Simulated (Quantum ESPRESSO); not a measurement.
**CaTiO3 (perovskite at 1598 K, I4/mcm): the O K absorption edge**

What does one-electron theory with a core hole give for the O K edge of CaTiO3 (perovskite at 1598 K, I4/mcm)?

Program: Quantum ESPRESSO 7.5. Level of theory: X-ray absorption near-edge structure, plane-wave PAW PBEsol, one-electron final states by a Lanczos continued fraction. Results are calculated unless marked as measured.

## Step 1: The starting structure

Symmetry: I4/mcm, No. 140, tetragonal system. The conventional cell has a = 5.498 Å, b = 5.498 Å, c = 7.783 Å, α = 90.00°, β = 90.00°, γ = 90.00°. Ti has 6 O at 1.95 Å nearest. Nearest to Ca lie 12 O at 2.63 to 2.87 Å. Nearest to O lie 2 Ti at 1.95 Å and 4 Ca at 2.63 to 2.87 Å. Nearest to O lie 2 Ti at 1.95 Å and 4 Ca at 2.75 Å. Farther neighbours and most contacts between anions are not listed.

## Step 2: Ground state of the crystal

The ground state comes first: it tells whether the system has a gap, which decides how the excited electron is treated.

Contents of scf.in:

```
&control
   calculation='scf', prefix='x', pseudo_dir='../pp', outdir='tmp', tprnfor=.true.
/
&system
   ibrav=0, nat=10, ntyp=5, nbnd=49
   ecutwfc=52, ecutrho=560
   occupations='smearing', smearing='mv', degauss=0.015
/
&electrons
   conv_thr=1.0e-07, electron_maxstep=120
   mixing_beta=0.5
/
ATOMIC_SPECIES
Ti 1.0 Ti.pbesol-spn-kjpaw.UPF
Ca 1.0 Ca.pbesol-spn-kjpaw.UPF
O3 1.0 O.pbesol-n-kjpaw.UPF
O 1.0 O.pbesol-n-kjpaw.UPF
O4 1.0 O.pbesol-n-kjpaw.UPF
CELL_PARAMETERS angstrom
  -2.74920000 2.74920000 3.89140000
  2.74920000 -2.74920000 3.89140000
  2.74920000 2.74920000 -3.89140000
ATOMIC_POSITIONS crystal
Ti   0.50000000 0.50000000 0.00000000
Ti   0.00000000 0.00000000 0.00000000
Ca   0.25000000 0.75000000 0.50000000
Ca   0.75000000 0.25000000 0.50000000
O3   0.77160000 0.72840000 0.50000000
O    0.27160000 0.77160000 0.04320000
O    0.22840000 0.27160000 0.50000000
O    0.72840000 0.22840000 0.95680000
O4   0.75000000 0.75000000 0.00000000
O    0.25000000 0.25000000 0.00000000
K_POINTS automatic
7 7 7 0 0 0
```

Contents of Ti.pbesol-spn-kjpaw.ld1.in:

```
&input
   title='Ti', zed=22., rel=1, iswitch=3, dft='PBESOL',
   config='[Ar] 4s2 4p0 3d2'
/
&inputp
   file_pseudopw='Ti.pbesol-spn-kjpaw.UPF', author='',
   lpaw=.true.,
   pseudotype=3,
   lloc=-1,
   rcloc=1.6,
   which_augfun='PSQ',
   rmatch_augfun_nc=.true.,
   nlcc=.true.,
   new_core_ps=.true.,
   rcore=0.8,
   tm=.true.,
   lgipaw_reconstruction=.true., use_paw_as_gipaw=.true.
/
6
3S  1  0  2.00  0.00  0.85  1.30  0.0
4S  2  0  2.00  0.00  0.85  1.30  0.0
3P  2  1  6.00  0.00  0.80  1.60  0.0
4P  3  1  0.00  4.00  0.80  1.60  0.0
3D  3  2  2.00  0.00  0.80  1.50  0.0
3D  3  2  0.00  0.05  0.80  1.50  0.0
```

Contents of Ca.pbesol-spn-kjpaw.ld1.in:

```
&input
   title='Ca', zed=20., rel=1, iswitch=3, dft='PBESOL',
   config='[Ar] 4s2 4p0 3d-1'
/
&inputp
   file_pseudopw='Ca.pbesol-spn-kjpaw.UPF', author='',
   lpaw=.true.,
   pseudotype=3,
   lloc=-1,
   rcloc=1.5,
   which_augfun='PSQ',
   rmatch_augfun_nc=.true.,
   nlcc=.true.,
   new_core_ps=.true.,
   rcore=1.0,
   tm=.true.,
   lgipaw_reconstruction=.true., use_paw_as_gipaw=.true.
/
6
3S  1  0  2.00  0.00  1.20  1.30  0.0
4S  2  0  2.00  0.00  1.20  1.30  0.0
3P  2  1  6.00  0.00  1.40  1.60  0.0
4P  3  1  0.00  0.00  1.40  1.60  0.0
3D  3  2  0.00  0.05  1.20  1.70  0.0
3D  3  2  0.00  1.00  1.20  1.70  0.0
```

Contents of O.pbesol-n-kjpaw.ld1.in:

```
&input
   title='O', zed=8., rel=1, iswitch=3, dft='PBESOL',
   config='[He] 2s2 2p4'
/
&inputp
   file_pseudopw='O.pbesol-n-kjpaw.UPF', author='',
   lpaw=.true.,
   pseudotype=3,
   lloc=-1,
   rcloc=1.1,
   which_augfun='PSQ',
   rmatch_augfun_nc=.true.,
   nlcc=.true.,
   new_core_ps=.true.,
   rcore=0.7,
   tm=.true.,
   lgipaw_reconstruction=.true., use_paw_as_gipaw=.true.
/
4
2S  1  0  2.00  0.00  1.00  1.30  0.0
2S  1  0  0.00  1.00  1.00  1.30  0.0
2P  2  1  4.00  0.00  0.90  1.35  0.0
2P  2  1  0.00  0.05  0.90  1.35  0.0
```

The run is started by

```
OMP_NUM_THREADS=1 mpirun --oversubscribe --bind-to none -np 4 pw.x -nk 4 -in scf.in > scf.out
```

Output:

```text
     [... banner and references ...]
using ibrav=0 with symmetry is DISCOURAGED, use correct ibrav instead

     G-vector sticks info
     --------------------

     Using Slab Decomposition

     bravais-lattice index     =            0
     lattice parameter (alat)  =      10.3951  a.u.
     unit-cell volume          =     793.9171 (a.u.)^3
     number of atoms/cell      =           10
     number of atomic types    =            5
     number of electrons       =        80.00
     number of Kohn-Sham states=           49
     kinetic-energy cutoff     =      52.0000  Ry
     charge density cutoff     =     560.0000  Ry
     scf convergence threshold =      1.0E-07
     mixing beta               =       0.5000
     number of iterations used =            8  plain     mixing
     Exchange-correlation= SLA  PW   PSX  PSC
                           (   1   4  10   8   0   0   0)

     celldm(1)=  10.395073  celldm(2)=   0.000000  celldm(3)=   0.000000
     celldm(4)=   0.000000  celldm(5)=   0.000000  celldm(6)=   0.000000

     crystal axes: (cart. coord. in units of alat)
               a(1) = (  -0.499779   0.499779   0.707420 )
               a(2) = (   0.499779  -0.499779   0.707420 )
               a(3) = (   0.499779   0.499779  -0.707420 )

     reciprocal axes: (cart. coord. in units 2 pi/alat)
               b(1) = ( -0.000000  1.000443  0.706794 )
               b(2) = (  1.000443 -0.000000  0.706794 )
               b(3) = (  1.000443  1.000443  0.000000 )

     PseudoPot. #1 for Ti:     Pseudo is Projector augmented-wave + core cor, Zval = 12.0

     PseudoPot. #2 for Ca:     Pseudo is Projector augmented-wave + core cor, Zval = 10.0

     ../pp/O.pbesol-n-kjpaw.UPF
     Pseudo is Projector augmented-wave + core cor, Zval =  6.0
     Shape of augmentation charge: PSQ
     Using radial grid of 1095 points,  4 beta functions with:
                l(1) =   0
                l(2) =   0
                l(3) =   1
                l(4) =   1
     Q(r) pseudized with 0 coefficients

     ../pp/O.pbesol-n-kjpaw.UPF
     Pseudo is Projector augmented-wave + core cor, Zval =  6.0
     Shape of augmentation charge: PSQ
     Using radial grid of 1095 points,  4 beta functions with:
                l(1) =   0
[...]
Q(r) pseudized with 0 coefficients

     ../pp/O.pbesol-n-kjpaw.UPF
     Pseudo is Projector augmented-wave + core cor, Zval =  6.0
     Shape of augmentation charge: PSQ
     Using radial grid of 1095 points,  4 beta functions with:
[...]
l(2) =   0
                l(3) =   1
                l(4) =   1
     Q(r) pseudized with 0 coefficients

     atomic species   valence    mass     pseudopotential
     Ti               12.00     1.00000     Ti( 1.00)
     Ca               10.00     1.00000     Ca( 1.00)
     O3                6.00     1.00000     O ( 1.00)
     O                 6.00     1.00000     O ( 1.00)
     O4                6.00     1.00000     O ( 1.00)

      2 Sym. Ops. (no inversion) found ( 1 have fractional translation)

   Cartesian axes

     site n.     atom                  positions (alat units)
         1        Ti     tau(   1) = (   0.0000000   0.0000000   0.7074198  )
         2        Ti     tau(   2) = (   0.0000000   0.0000000   0.0000000  )
         3        Ca     tau(   3) = (   0.4997786   0.0000000   0.3537099  )
         4        Ca     tau(   4) = (   0.0000000   0.4997786   0.3537099  )
         5        O3     tau(   5) = (   0.2282989   0.2714797   0.7074198  )
         6        O      tau(   6) = (   0.2714797  -0.2282989   0.7074198  )
         7        O      tau(   7) = (   0.2714797   0.2282989   0.0000000  )
         8        O      tau(   8) = (   0.2282989   0.7280775   0.0000000  )
         9        O4     tau(   9) = (   0.0000000   0.0000000   1.0611296  )
        10        O      tau(  10) = (   0.0000000   0.0000000   0.3537099  )

     number of k points=   100  Marzari-Vanderbilt smearing, width (Ry)=  0.0150

     Number of k-points >= 100: set verbosity='high' to print them.

     Dense  grid:   177855 G-vectors     FFT dimensions: (  80,  80,  80)

     Smooth grid:    40013 G-vectors     FFT dimensions: (  48,  48,  48)

     Initial potential from superposition of free atoms

     starting charge      79.9880, renormalised to      80.0000
     Starting wfcs are   60 randomized atomic wfcs
     Checking if some PAW data can be deallocated...

     per-process dynamical memory:   224.6 Mb

     Self-consistent Calculation

     iteration #  1     ecut=    52.00 Ry     beta= 0.50
     Davidson diagonalization with overlap
     ethr =  1.00E-02,  avg # of iterations =  2.0

     total energy              =    -873.50265836 Ry
     estimated scf accuracy    <       4.03011852 Ry

     iteration #  2     ecut=    52.00 Ry     beta= 0.50
     Davidson diagonalization with overlap
     ethr =  5.04E-03,  avg # of iterations =  6.1

     total energy              =    -872.95457141 Ry
     estimated scf accuracy    <      12.59046733 Ry

     iteration #  3     ecut=    52.00 Ry     beta= 0.50
     Davidson diagonalization with overlap
     ethr =  5.04E-03,  avg # of iterations =  2.4

     total energy              =    -875.37867230 Ry
     estimated scf accuracy    <       0.39426798 Ry

     iteration #  4     ecut=    52.00 Ry     beta= 0.50
     Davidson diagonalization with overlap
     ethr =  4.93E-04,  avg # of iterations =  8.0

     total energy              =    -875.47861424 Ry
     estimated scf accuracy    <       0.25288610 Ry

     iteration #  5     ecut=    52.00 Ry     beta= 0.50
     Davidson diagonalization with overlap
     ethr =  3.16E-04,  avg # of iterations =  3.2

     total energy              =    -875.51784468 Ry
     estimated scf accuracy    <       0.00840449 Ry

[...]
c_bands:  1 eigenvalues not converged
     c_bands:  2 eigenvalues not converged
     c_bands:  1 eigenvalues not converged
     c_bands:  1 eigenvalues not converged
     c_bands:  1 eigenvalues not converged
[...]
c_bands:  1 eigenvalues not converged
     c_bands:  1 eigenvalues not converged
[...]
c_bands:  1 eigenvalues not converged
[...]
total energy              =    -875.53791197 Ry
[...]
iteration # 22     ecut=    52.00 Ry     beta= 0.50
     Davidson diagonalization with overlap
     ethr =  4.53E-10,  avg # of iterations =  7.3

     total energy              =    -875.53791213 Ry
     estimated scf accuracy    <       0.00000015 Ry

     iteration # 23     ecut=    52.00 Ry     beta= 0.50
     Davidson diagonalization with overlap
     ethr =  1.83E-10,  avg # of iterations =  2.4

     total energy              =    -875.53791212 Ry
     estimated scf accuracy    <       0.00000012 Ry

     iteration # 24     ecut=    52.00 Ry     beta= 0.50
     Davidson diagonalization with overlap
     ethr =  1.47E-10,  avg # of iterations =  1.8

     End of self-consistent calculation

     Number of k-points >= 100: set verbosity='high' to print the bands.

     the Fermi energy is     9.8139 ev

!    total energy              =    -875.53791207 Ry
     total all-electron energy =     -7031.238852 Ry
     estimated scf accuracy    <       0.00000007 Ry
     smearing contrib. (-TS)   =       0.00000000 Ry
     internal energy E=F+TS    =    -875.53791208 Ry

     The total energy is F=E-TS. E is the sum of the following terms:
     one-electron contribution =    -175.16643004 Ry
     hartree contribution      =     130.90553538 Ry
     xc contribution           =    -105.04165438 Ry
     ewald contribution        =    -427.24238584 Ry
     one-center paw contrib.   =    -298.99297720 Ry

     convergence has been achieved in  24 iterations

     Forces acting on atoms (cartesian axes, Ry/au):

     atom    1 type  1   force =    -0.00000239   -0.00000143   -0.00000115
     atom    2 type  1   force =     0.00000143    0.00000239    0.00000115
     atom    3 type  2   force =     0.00000068   -0.00000163   -0.00000120
     atom    4 type  2   force =     0.00000163   -0.00000068    0.00000120
     atom    5 type  3   force =    -0.00835446    0.00835446    0.00000000
     atom    6 type  4   force =     0.00835408    0.00835256    0.00000077
     atom    7 type  4   force =     0.00835272   -0.00835272    0.00000000
     atom    8 type  4   force =    -0.00835256   -0.00835408   -0.00000077
     atom    9 type  5   force =    -0.00000066    0.00000066    0.00000000
     atom   10 type  4   force =    -0.00000047    0.00000047    0.00000000

     Total force =     0.023627     Total SCF correction =     0.000042

     XML data file, charge density, pseudopotentials, collected wavefunctions

=------------------------------------------------------------------------------=
   JOB DONE.
=------------------------------------------------------------------------------=
```

The job ended after 2.8 min (4 MPI ranks of AMD EPYC 9R45, shared host; peak memory 0.39 GiB; 11 min of CPU time).

Absorbing atoms carry a label of their own (element plus a letter or digit), as the spectrum program needs them as separate species.

The mesh shows a gap of 1.91 eV, so the hole is first treated in a charged cell, without the excited electron.

## Step 3: Spectrum without a core hole, O atom 5

This cheap baseline ignores the attraction of the hole: it shows the absorber's empty states as they are in the ground state.

The absorber has 2 Ti at 1.95 Å (bent, 170°, site symmetry m2m).

Contents of xspectra.in:

```
&input_xspectra
   calculation='xanes_dipole', edge='K'
   prefix='x', outdir='tmp', xiabs=3, xe0=9.8451
   xonly_plot=.false., x_save_file='xanes.sav'
   xniter=3000, xcheck_conv=20, xerror=0.005
   xcoordcrys=.false., xepsilon(1)=1, xepsilon(2)=0, xepsilon(3)=0
/
&plot
   xnepoint=413, xemin=-10, xemax=45, terminator=.true., cut_occ_states=.true.
   xgamma=0.4
/
&pseudos
   filecore='../O.wfc'
/
&cut_occ
   cut_desmooth=0.1, cut_stepl=0.05, cut_stepu=0.05, cut_ierror=1e-5
/
6 6 6 0 0 0
```

The run is started by

```
OMP_NUM_THREADS=1 mpirun --oversubscribe --bind-to none -np 4 xspectra.x -nk 4 -in xspectra.in > xspectra.out
```

Output:

```text
     [... banner and references ...]
Reading input_file

     calculation: xanes_dipole

     xepsilon  [cartesian coordinates]:   1.000000   0.000000   0.000000

     xonly_plot: FALSE
        => complete calculation: Lanczos + spectrum plot

     filecore (core-wavefunction file): ../O.wfc

     main plot parameters:
        cut_occ_states: TRUE
        gamma_mode:  constant
        -> using xgamma [eV]:  0.40
        xemin [eV]: -10.00
        xemax [eV]:  45.00
        xnepoint:  413
        xe0 [eV]:   9.845100 (energy zero read in input file)

[...]
Results of STEP 1 successfully written in x_save_file
     x_save_file name:
     ->  xanes.sav
     x_save_file version:  2

     ... End STEP 1 ...

     ... Begin STEP 2 ...

     The spectrum is calculated using the following parameters:
        xe0 [eV]:    9.8451
        the occupied states are elimintate from the spectrum
        xemin [eV]: -10.00
        xemax [eV]:  45.00
        xnepoint:  413
        constant broadening parameter [eV]:    0.400
        Core level energy [eV]:  -543.1
         (from electron binding energy of neutral atoms in X-ray data booklet)

     Cross-section successfully written in xanes.dat

     ... End STEP 2 ...

                                END JOB XSpectra
```

Elapsed: 1.7 min, on 4 MPI ranks; peak memory 0.27 GiB; 6.7 min of CPU time.

The O K spectrum, O atom 5, no core hole (energy from the lowest empty level; intensity scaled to a mean of 1 over the first 20 eV; the points at xe0, where the cut of filled states can leave a spike, are interpolated; polarised curves are means over the symmetry-equivalent atoms):

```csv
E (eV),isotropic,ε ⊥ c,ε ∥ c
-2.0,0.05,0.05,0.06
-1.4,0.07,0.06,0.08
-0.8,0.10,0.09,0.12
-0.2,0.17,0.14,0.22
0.4,0.38,0.31,0.51
1.0,0.78,0.63,1.07
1.6,1.36,1.10,1.88
2.2,1.14,0.91,1.59
2.8,0.63,0.61,0.68
3.4,0.76,0.82,0.63
4.0,1.16,1.20,1.10
4.6,1.93,2.04,1.71
5.2,2.13,2.26,1.87
5.8,1.57,1.86,0.98
6.4,1.28,1.51,0.83
7.0,0.96,0.91,1.05
7.6,0.95,0.79,1.26
8.2,0.64,0.54,0.84
8.8,0.71,0.58,0.97
9.4,0.82,0.68,1.12
10.0,0.88,0.73,1.20
10.6,0.84,0.70,1.12
11.2,0.91,0.78,1.16
11.8,1.02,0.91,1.22
12.4,0.92,0.88,1.00
13.0,0.91,0.94,0.84
13.6,1.17,1.45,0.62
14.2,1.51,1.95,0.63
14.8,2.16,2.85,0.79
15.4,1.30,1.63,0.65
16.0,0.72,0.84,0.47
16.6,0.59,0.63,0.49
17.2,0.63,0.62,0.67
17.8,0.60,0.52,0.77
18.4,0.52,0.37,0.81
19.0,0.56,0.42,0.85
19.6,0.69,0.55,0.98
20.2,0.89,0.72,1.23
20.8,1.11,0.86,1.59
21.4,1.00,0.80,1.41
22.0,0.77,0.63,1.05
22.6,0.73,0.67,0.83
23.2,0.78,0.86,0.61
23.8,0.68,0.76,0.51
24.4,0.52,0.54,0.47
25.0,0.42,0.43,0.40
25.6,0.41,0.42,0.41
26.2,0.44,0.43,0.45
26.8,0.45,0.44,0.47
27.4,0.46,0.46,0.46
28.0,0.54,0.50,0.62
28.6,0.57,0.51,0.68
29.2,0.56,0.53,0.61
29.8,0.51,0.51,0.53
30.4,0.49,0.50,0.48
31.0,0.52,0.53,0.52
31.6,0.49,0.47,0.53
```

Main maxima below 24 eV (height): 1.9 eV (1.47), 5.1 eV (2.16), 9.9 eV (0.89), 11.7 eV (1.02), 14.8 eV (2.16) and 21.0 eV (1.11). A K edge sees empty p states; the first features are O p mixed into the empty d states of the Ti neighbours, and the broad ones above probably into the cations' higher empty bands.

## Step 4: Another broadening

The final state's lifetime shortens with energy, so measured features broaden above the edge; the saved Lanczos coefficients are redrawn with a width that grows.

Contents of xspectra_plot.in:

```
&input_xspectra
   calculation='xanes_dipole', edge='K'
   prefix='x', outdir='tmp', xiabs=3, xe0=9.8451
   xonly_plot=.true., x_save_file='xanes.sav'
   xniter=3000, xcheck_conv=20, xerror=0.005
   xcoordcrys=.false., xepsilon(1)=1, xepsilon(2)=0, xepsilon(3)=0
/
&plot
   xnepoint=413, xemin=-10, xemax=45, terminator=.true., cut_occ_states=.true.
   gamma_mode='variable', gamma_energy(1)=4, gamma_energy(2)=25, gamma_value(1)=0.3, gamma_value(2)=2.5
/
&pseudos
   filecore='../O.wfc'
/
&cut_occ
   cut_desmooth=0.1, cut_stepl=0.05, cut_stepu=0.05, cut_ierror=1e-5
/
6 6 6 0 0 0
```

The run is started by

```
OMP_NUM_THREADS=1 xspectra.x -in xspectra_plot.in > xspectra_plot.out
```

Output:

```text
     [... banner and references ...]
Reading input_file
     -------------------------------------------------------------------------

     calculation: xanes_dipole

     xonly_plot: TRUE
        => only the spectrum plot

     main plot parameters:
        cut_occ_states: TRUE
        gamma_mode:  variable
        -> first, constant up to point ( 4.00, 0.30) [eV]
        -> then, linear up to point (25.00, 2.50) [eV]
        -> finally, constant up to xemax
        xemin [eV]: -10.00
        xemax [eV]:  45.00
        xnepoint:  413
[...]
xemin [eV]: -10.00
        xemax [eV]:  45.00
        xnepoint:  413
        energy-dependent broadening parameter:
         -> first, constant up to point ( 4.00, 0.30) [eV]
         -> then, linear up to point (25.00, 2.50) [eV]
         -> finally, constant up to xemax
        Core level energy [eV]:  -543.1
         (from electron binding energy of neutral atoms in X-ray data booklet)

     Cross-section successfully written in xanes.dat

     -------------------------------------------------------------------------
                                END JOB XSpectra
     -------------------------------------------------------------------------
[key lines of the parts left out:]
Fermi level [eV]:   8.8898
```

The job ended after 4.5 s (1 MPI rank; peak memory 0.05 GiB).

With a Lorentzian half width 0.3 eV up to 4 eV, rising linearly to 2.5 eV at 25 eV (counted from xe0, 1.0 eV below the zero used here), the maxima are 1.9 eV (1.70), 4.9 eV (2.03), 14.5 eV (1.21) and 20.7 eV (0.78).

[end of part 1 of 4]

[Banner, clock and machine lines of the logs are left out without a mark of their own.]

[Logs are printed without paths, hosts, clocks, repeated set-up lines and the standing remarks that a program may print on its own settings, such as how far it seeks lower states.]

[Hosts, paths, dates, database ids (printed as entryN), source tags and the programs' standing remarks are cut or masked in the printed files.]

[Lists of maxima count a maximum above −3 eV only where it reaches 4 % of the highest in the window and stands out from its surroundings by 2 % of it (1.5 % where it reaches 55 %); shoulders and weaker maxima are passed over, and of the rest the first, up to two pre-edge ones and the few strongest are named.]
